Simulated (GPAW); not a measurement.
**PdS2: G0W0 on several meshes in GPAW**

How does the mesh move the gap of PdS2?

Method: LDA and many-body steps on it, plane waves, in GPAW 26.7.0.

### Step 1. The starting structure

The cell holds 6 atoms: 2 Pd and 4 S. Cell: a = 5.460 Å, b = 5.541 Å, c = 12.100 Å, α = 90.0°, β = 90.0°, γ = 90.0°. It derives from PdS2. Vacuum lies along c.

As a file:

```cif
data_structure
_symmetry_space_group_name_H-M 'P 1'
_symmetry_Int_Tables_number 1
_cell_length_a 5.4600
_cell_length_b 5.5410
_cell_length_c 12.1000
_cell_angle_alpha 90.000
_cell_angle_beta 90.000
_cell_angle_gamma 90.000
_cell_volume 366.07
loop_
_atom_site_label
_atom_site_type_symbol
_atom_site_fract_x
_atom_site_fract_y
_atom_site_fract_z
_atom_site_occupancy
Pd1 Pd 0.50000 0.00000 0.50000 1
Pd2 Pd 0.00000 0.50000 0.50000 1
S3 S 0.10700 0.11200 0.45332 1
S4 S 0.60700 0.38800 0.54668 1
S5 S 0.89300 0.88800 0.54668 1
S6 S 0.39300 0.61200 0.45332 1
```

### Step 2. Empty states on the mesh, 4×4×1 mesh, 396 bands

This step: GPAW 26.7.0; DFT, LDA, plane waves, PAW.

The sums over transitions need many empty states on a uniform mesh; this step solves for them.

The input, run.py:

```python
import json
import numpy as np
from gpaw.mpi import world
from gpaw import GPAW

calc = GPAW('gs.gpw').fixed_density(kpts={'size': (4, 4, 1), 'gamma': True},
    nbands=462,
    convergence={'bands': 396},
    update_fermi_level=True,
    txt='nscf.txt')
calc.write('full.gpw', mode='all')
res = {}
kpts = calc.get_ibz_k_points()
res['kpts'] = kpts
res['eigenvalues'] = [calc.get_eigenvalues(kpt=k) for k in range(len(kpts))]
res['n_electrons'] = calc.get_number_of_electrons()

if world.rank == 0:
    with open('result.json', 'w') as f:
        json.dump(res, f, default=lambda x: x.tolist())
```

The run is started by

```
$ mpirun -n 4 gpaw python run.py
```

Numbers of over 12 decimals in the logs are rounded to 6 here.

The program printed:

```text
Diagonalizing LCAO Hamiltonian
Converting LCAO to pw mode
convergence criteria:
- Maximum integral of absolute [eigenst]ate change: 4e-08 eV^2 / valence electron
maximum number of iterations: 100

SCF iterations
|iter     |     time |      energy | eigst |  dens |
|iter:   1|  |             | +4.30 |       |
|iter:   2|  |             | +3.11 |       |
|iter:   3|  |             | +2.10 |       |
[...]
|iter:  14|  |             | -6.62 |       |
|iter:  15|  |             | -7.02 |       |
|iter:  16|  |             | -7.43c|       |
SCF steps: 16
  __  _  _
 | _ |_)|_||  |
 |__||  | ||/\| - 26.7.0

Input parameters:
  mode=PW(ecut=450.000000),
  convergence={'bands': 396},
  gpts=array([27, 28, 60]),
  kpts=MonkhorstPack(size=(4, 4, 1), gamma=True),
  maxiter=100,
  nbands=462,
  occupations=Occupations(name='fermi-dirac', width=0.001, fixmagmom=False),
  parallel={},
  xc=XC(name='LDA')
# Writing to full.gpw (mode='all')
  [... matrices ...]

timing:  # [seconds]
  Total: 0.459  # ━━━━━━━━━━━━━━━━━━━━━━━━━━━━━━━━━━━━━━━━━━━━━━━━━━━━━━━━━━━
```

Run time: 14 min. Hardware: 4 MPI ranks of Arm Neoverse N1, shared host; peak memory 2 GiB.

This step gave:

| Property | Result |
| --- | --- |
| gap | 0.8128 eV |
| k of the valence top | 0, 0, 0 |
| k of the conduction bottom | 0.5, 0.5, 0 |
| least direct gap | 1.696 eV |
| k points computed | 10 |
| lowest point of the top converged band, above the valence top | 57.7792 eV |

On this mesh the gap is 0.813 eV.

### Step 3. 4×4×1

G0W0 replaces the xc potential by the self-energy, built once from these orbitals. Only a window of levels is corrected, while the sums run over the empty bands that the input names.

This step: G0W0 on LDA, plane waves, PAW.

The input, run.py:

```python
import json
import numpy as np
from gpaw.mpi import world
from gpaw.response.g0w0 import G0W0

gw = G0W0('full.gpw',
    filename='gw',
    kpts=[0, 4, 9],
    bands=(26, 30),
    ecut=36,
    nbands=179,
    truncation='2D',
    integrate_gamma='sphere',
    q0_correction=True,
    frequencies={'type': 'nonlinear', 'domega0': 0.15, 'omega2': 15.0},
    eta=0.1,
    nblocksmax=True)
gw.calculate()
res = {mode: {k: v for k, v in r.items() if k != 'sigma_eskwn'}
       for mode, r in gw.all_results.items()}

if world.rank == 0:
    with open('result.json', 'w') as f:
        json.dump(res, f, default=lambda x: x.tolist())
```

The run is started by

```
$ mpirun -n 4 gpaw python run.py
```

The program printed:

```text
Using integrator: PointIntegrator
NonLinearFrequencyDescriptor(from 0.000 to 84.506 eV, 170 points)
Nonperiodic BCs:  [False False  True]
Using integrator: PointIntegrator
NonLinearFrequencyDescriptor(from 0.000 to 84.506 eV, 170 points)
Nonperiodic BCs:  [False False  True]
Applying analytical 2D correction to W:
    Evaluating Gamma point contribution to W on a 19x19x1 grid
  ___  _ _ _
 |   || | | |
 | | || | | |
 |__ ||_____|
 |___|

BZ k-points: Symmetries present (total): 2

  [... matrices ...]
16 k-points: 4 x 4 x 1 Monkhorst-Pack grid + [1/8,1/8,0.000000]
10 k-points in the irreducible part of the Brillouin zone
       k-points in crystal coordinates                weights
   0:     0.00000000    0.00000000    0.00000000          1/16
   1:     0.00000000    0.25000000    0.00000000          2/16
   2:     0.00000000    0.50000000    0.00000000          1/16
   3:     0.25000000   -0.25000000    0.00000000          2/16
   4:     0.25000000    0.00000000    0.00000000          2/16
   5:     0.25000000    0.25000000    0.00000000          2/16
   6:     0.25000000    0.50000000    0.00000000          2/16
   7:     0.50000000    0.00000000    0.00000000          1/16
   8:     0.50000000    0.25000000    0.00000000          2/16
   9:     0.50000000    0.50000000    0.00000000          1/16

Distributing spins, k-points and bands (1 x 3 x 4) over 1 process
Number of blocks: 4

Quasi particle states:
k-points (IBZ indices): [0, 4, 9]
Band range: (26, 30)
  [... matrices ...]
Computational parameters:
Plane wave cut-off: 36 eV
Number of bands: 179
Coulomb cutoff: 2D
Broadening: 0.1 eV

fxc modes: GW
Kernel: RPA
Using full-frequency real axis integration
Summing all q:

Calculating screened Coulomb potential
2D Coulomb truncation
NonLinearFrequencyDescriptor(from 0.000 to 84.506 eV, 170 points)
Removing empty qpoint cache files...

Calculating chi0 body with:
    Ground state adapter containing:
    Number of spins: 1
    Number of kpoints: 16
    Number of irreducible kpoints: 10
    Number of completely occupied states: 28
    Number of partially occupied states: 28
    Occupied states memory: 19.3798828125 M / cpu

    Linear response parametrization:
    q_c: [0.0, 0.0, 0.0]
    Number of frequency points: 170
    Planewave cutoff: 36.0
    Number of bands: 179
    Number of planewaves: 183
    Broadening (eta): 0.1
    comm.size: 4
    kncomm.size: 1
    blockcomm.size: 4

    Memory estimate of potentially large arrays:
        chi0_wGG: 21.717567 M / cpu
Integrating chi0 body.

Symmetries of q_c:
    Direct symmetries (Uq -> q): 2
    Indirect symmetries (TUq -> q): 0
In total 2 allowed symmetries.

  [... matrices ...]
10 groups of equivalent kpoints. 37.5% reduction.

Integral kind: spectral function
Integrating chi0 head and wings.

Symmetries of q_c:
    Direct symmetries (Uq -> q): 2
    Indirect symmetries (TUq -> q): 0
In total 2 allowed symmetries.

  [... matrices ...]
10 groups of equivalent kpoints. 37.5% reduction.

Integral kind: spectral function wings

Calculating chi0 body with:
    Ground state adapter containing:
    Number of spins: 1
    Number of kpoints: 16
    Number of irreducible kpoints: 10
    Number of completely occupied states: 28
    Number of partially occupied states: 28
    Occupied states memory: 19.3798828125 M / cpu

[... the further q-points ...]

Results:
f:      Occupation numbers
eps:     KS-eigenvalues [eV]
vxc:     KS vxc [eV]
exx:     Exact exchange [eV]
sigma:   Self-energies [eV]
dsigma:  Self-energy derivatives
Z:       Renormalization factors
qp:      QP-energies [eV]

k-point 0 (0): (0.000, 0.000, 0.000)                GW
band       f     eps     vxc     exx   sigma  dsigma       Z      qp
                                                                   GW
  26   1.000  -2.992 -23.622 -27.150   3.667  -0.459   0.686  -2.896
  27   1.000  -2.054 -20.395 -23.572   3.134  -0.434   0.697  -2.083
  28   0.000  -0.131 -22.781 -19.062  -1.635  -0.458   0.686   1.298
  29   0.000   0.475 -14.936  -9.644  -3.237  -0.426   0.701   1.916

k-point 1 (4): (0.250, 0.000, 0.000)                GW
band       f     eps     vxc     exx   sigma  dsigma       Z      qp
                                                                   GW
  26   1.000  -3.014 -21.930 -25.392   3.516  -0.459   0.686  -2.977
  27   1.000  -2.123 -19.353 -22.238   2.860  -0.430   0.699  -2.140
[...]
k-point 2 (9): (0.500, 0.500, 0.000)                GW
band       f     eps     vxc     exx   sigma  dsigma       Z      qp
                                                                   GW
[...]
27   1.000  -3.045 -15.359 -17.688   2.261  -0.465   0.683  -3.091
  28   0.000  -1.241 -23.822 -20.498  -1.134  -0.382   0.724   0.344
  29   0.000  -1.241 -23.822 -20.498  -1.134  -0.382   0.724   0.344
```

Run time: 5.2 min. Hardware: 4 MPI ranks; peak memory 2.4 GiB.

Numbers from this step:

| Quantity | Value |
| --- | --- |
| G0W0 gap on the points computed | 2.427 eV |
| least direct G0W0 gap on the computed points | 3.143 eV |
| Z at the valence top | 0.6974 |
| Z at the conduction bottom | 0.7236 |
| starting gap on the mesh | 0.8128 eV |
| k of the valence top | 0, 0, 0 |
| k of the conduction bottom | 0.5, 0.5, 0 |

The gap on the mesh goes from 0.81 eV to 2.43 eV, a correction of +1.61 eV.

### Step 4. Empty states on the mesh, 4×2×1 mesh, 189 bands

This step: DFT, LDA, plane waves, PAW.

The input, run.py:

```python
import json
import numpy as np
from gpaw.mpi import world
from gpaw import GPAW

calc = GPAW('gs.gpw').fixed_density(kpts={'size': (4, 2, 1), 'gamma': True},
    nbands=220,
    convergence={'bands': 189},
    update_fermi_level=True,
    txt='nscf.txt')
calc.write('full.gpw', mode='all')
res = {}
kpts = calc.get_ibz_k_points()
res['kpts'] = kpts
res['eigenvalues'] = [calc.get_eigenvalues(kpt=k) for k in range(len(kpts))]
res['n_electrons'] = calc.get_number_of_electrons()

if world.rank == 0:
    with open('result.json', 'w') as f:
        json.dump(res, f, default=lambda x: x.tolist())
```

The run is started by

```
$ mpirun -n 4 gpaw python run.py
```

The program printed:

```text
Diagonalizing LCAO Hamiltonian
Converting LCAO to pw mode
convergence criteria:
- Maximum integral of absolute [eigenst]ate change: 4e-08 eV^2 / valence electron
maximum number of iterations: 100

SCF iterations
|iter     |     time |      energy | eigst |  dens |
|iter:   1|  |             | +3.88 |       |
|iter:   2|  |             | +2.62 |       |
|iter:   3|  |             | +1.64 |       |
[...]
|iter:  15|  |             | -6.77 |       |
|iter:  16|  |             | -7.08 |       |
|iter:  17|  |             | -7.61c|       |
SCF steps: 17
  __  _  _
 | _ |_)|_||  |
 |__||  | ||/\| - 26.7.0

Input parameters:
  mode=PW(ecut=450.000000),
  convergence={'bands': 189},
  gpts=array([27, 28, 60]),
  kpts=MonkhorstPack(size=(4, 2, 1), gamma=True),
  maxiter=100,
  nbands=220,
  occupations=Occupations(name='fermi-dirac', width=0.001, fixmagmom=False),
  parallel={},
  xc=XC(name='LDA')
# Writing to full.gpw (mode='all')
  [... matrices ...]

timing:  # [seconds]
  Total: 0.181  # ━━━━━━━━━━━━━━━━━━━━━━━━━━━━━━━━━━━━━━━━━━━━━━━━━━━━━━━━━━━
```

It took 3 min on 4 MPI ranks; peak memory 1.2 GiB; 12 min of CPU time.

Numbers from this step:

| Property | Result |
| --- | --- |
| gap | 0.8128 eV |
| k of the valence top | 0, 0, 0 |
| k of the conduction bottom | 0.5, 0.5, 0 |
| least direct gap | 1.696 eV |
| k points computed | 6 |
| lowest point of the top converged band, above the valence top | 33.36 eV |

On this mesh the gap is 0.813 eV.

### Step 5. 4×2×1

This step: G0W0 on LDA, plane waves, PAW.

The input, run.py:

```python
import json
import numpy as np
from gpaw.mpi import world
from gpaw.response.g0w0 import G0W0

gw = G0W0('full.gpw',
    filename='gw',
    kpts=[0, 2, 5],
    bands=(26, 30),
    ecut=36,
    nbands=179,
    truncation='2D',
    integrate_gamma='sphere',
    q0_correction=True,
    frequencies={'type': 'nonlinear', 'domega0': 0.15, 'omega2': 15.0},
    eta=0.1,
    nblocksmax=True)
gw.calculate()
res = {mode: {k: v for k, v in r.items() if k != 'sigma_eskwn'}
       for mode, r in gw.all_results.items()}

if world.rank == 0:
    with open('result.json', 'w') as f:
        json.dump(res, f, default=lambda x: x.tolist())
```

The run is started by

```
$ mpirun -n 4 gpaw python run.py
```

The program printed:

```text
Using integrator: PointIntegrator
NonLinearFrequencyDescriptor(from 0.000 to 84.506 eV, 170 points)
Nonperiodic BCs:  [False False  True]
Using integrator: PointIntegrator
NonLinearFrequencyDescriptor(from 0.000 to 84.506 eV, 170 points)
Nonperiodic BCs:  [False False  True]
Applying analytical 2D correction to W:
    Evaluating Gamma point contribution to W on a 19x35x1 grid
  ___  _ _ _
 |   || | | |
 | | || | | |
 |__ ||_____|
 |___|

BZ k-points: Symmetries present (total): 2

  [... matrices ...]
8 k-points: 4 x 2 x 1 Monkhorst-Pack grid + [1/8,1/4,0.000000]
6 k-points in the irreducible part of the Brillouin zone
       k-points in crystal coordinates                weights
   0:     0.00000000    0.00000000    0.00000000          1/8
   1:     0.00000000    0.50000000    0.00000000          1/8
   2:     0.25000000    0.00000000    0.00000000          2/8
   3:     0.25000000    0.50000000    0.00000000          2/8
   4:     0.50000000    0.00000000    0.00000000          1/8
   5:     0.50000000    0.50000000    0.00000000          1/8

Distributing spins, k-points and bands (1 x 3 x 4) over 1 process
Number of blocks: 4

Quasi particle states:
k-points (IBZ indices): [0, 2, 5]
Band range: (26, 30)
  [... matrices ...]
Computational parameters:
Plane wave cut-off: 36 eV
Number of bands: 179
Coulomb cutoff: 2D
Broadening: 0.1 eV

fxc modes: GW
Kernel: RPA
Using full-frequency real axis integration
Summing all q:

Calculating screened Coulomb potential
2D Coulomb truncation
NonLinearFrequencyDescriptor(from 0.000 to 84.506 eV, 170 points)
Removing empty qpoint cache files...

Calculating chi0 body with:
    Ground state adapter containing:
    Number of spins: 1
    Number of kpoints: 8
    Number of irreducible kpoints: 6
[...]
blockcomm.size: 4

    Memory estimate of potentially large arrays:
        chi0_wGG: 21.717567 M / cpu
Integrating chi0 body.

Symmetries of q_c:
    Direct symmetries (Uq -> q): 2
    Indirect symmetries (TUq -> q): 0
In total 2 allowed symmetries.

  [... matrices ...]
6 groups of equivalent kpoints. 25.0% reduction.

Integral kind: spectral function
Integrating chi0 head and wings.

Symmetries of q_c:
    Direct symmetries (Uq -> q): 2
    Indirect symmetries (TUq -> q): 0
In total 2 allowed symmetries.

  [... matrices ...]
6 groups of equivalent kpoints. 25.0% reduction.

Integral kind: spectral function wings

Calculating chi0 body with:
    Ground state adapter containing:
    Number of spins: 1
    Number of kpoints: 8
    Number of irreducible kpoints: 6
    Number of completely occupied states: 28
    Number of partially occupied states: 28
    Occupied states memory: 19.3798828125 M / cpu

[... the further q-points ...]

Results:
f:      Occupation numbers
eps:     KS-eigenvalues [eV]
vxc:     KS vxc [eV]
exx:     Exact exchange [eV]
sigma:   Self-energies [eV]
dsigma:  Self-energy derivatives
Z:       Renormalization factors
qp:      QP-energies [eV]

k-point 0 (0): (0.000, 0.000, 0.000)                GW
band       f     eps     vxc     exx   sigma  dsigma       Z      qp
                                                                   GW
  26   1.000  -2.992 -23.622 -27.176   3.746  -0.483   0.674  -2.862
  27   1.000  -2.054 -20.395 -23.600   3.210  -0.453   0.688  -2.050
  28   0.000  -0.131 -22.781 -19.140  -1.671  -0.481   0.675   1.199
[...]
k-point 1 (2): (0.250, 0.000, 0.000)                GW
band       f     eps     vxc     exx   sigma  dsigma       Z      qp
                                                                   GW
[...]
k-point 2 (5): (0.500, 0.500, 0.000)                GW
band       f     eps     vxc     exx   sigma  dsigma       Z      qp
                                                                   GW
[...]
28   0.000  -1.241 -23.822 -20.219  -1.404  -0.408   0.710   0.321
  29   0.000  -1.241 -23.822 -20.219  -1.403  -0.408   0.710   0.322
```

It took 1.9 min on 4 MPI ranks; peak memory 2.1 GiB.

Numbers from this step:

| Property | Result |
| --- | --- |
| G0W0 gap on the points computed | 2.372 eV |
| least direct G0W0 gap on the computed points | 3.019 eV |
| Z at the valence top | 0.6883 |
| Z at the conduction bottom | 0.7103 |
| starting gap on the mesh | 0.8128 eV |
| k of the valence top | 0, 0, 0 |
| k of the conduction bottom | 0.5, 0.5, 0 |

Against G0W0 in GPAW (4×4×1 mesh, 179 bands, screening to 36 eV, full frequency, Hilbert transform), the gap moves by −0.055 eV.

### Step 6. Side by side

Times are wall times on 4 MPI ranks of Arm Neoverse N1, shared host, good to a factor of about two.

```tsv
run	mesh	bands	screening cutoff (eV)	DFT gap (eV)	gap on the mesh (eV)	direct (eV)	time
4×4×1	4×4×1	179	36	0.813	2.427	3.143	5.2 min
4×2×1	4×2×1	179	36	0.813	2.372	3.019	1.9 min
```

### Step 7. What came out

```json
{"4×4×1": "2.427 eV", "4×2×1": "2.372 eV", "known limits": "not at the basis limit; no spin polarisation; d states lean on the start; no spin-orbit coupling"}
```

What this shows: 4×2×1: −0.055 eV against 4×4×1. Bands and cutoff are finite, so the gap is not at the basis limit. The miss can reach some tenths of an eV and take either sign; the mesh is an error of its own. These stock PAW sets were not made for GW. In the G0W0 runs levels were corrected at 3 k points alone, so a gap called «on the mesh» is the least over those, and an edge elsewhere would be missed. Mesh or cutoff lie under what a gap needs, so these runs test behaviour and cost; their gaps are not to be quoted. The runs have no spin polarisation. For a closed low-spin shell that is the natural state; where a d or f shell is open it is a constraint, and the gap is then not the crystal's own. With d states at the gap, one-shot GW leans hard on its start. The many-body steps are scalar-relativistic: spin-orbit coupling is not in them.

[Paths, hosts, dates, memory and timing lines, banners, echoed tables and standing remarks are left out of the program output.]

[Logs are printed without paths, hosts, clocks, repeated set-up lines and the standing remarks that a program may print on its own settings, such as how far it seeks lower states.]

[Runs of the session that timed out or met a known fault of the program may be left out.]

[Hosts, paths, dates, database ids (printed as entryN), source tags and the programs' standing remarks are cut or masked in the printed files.]
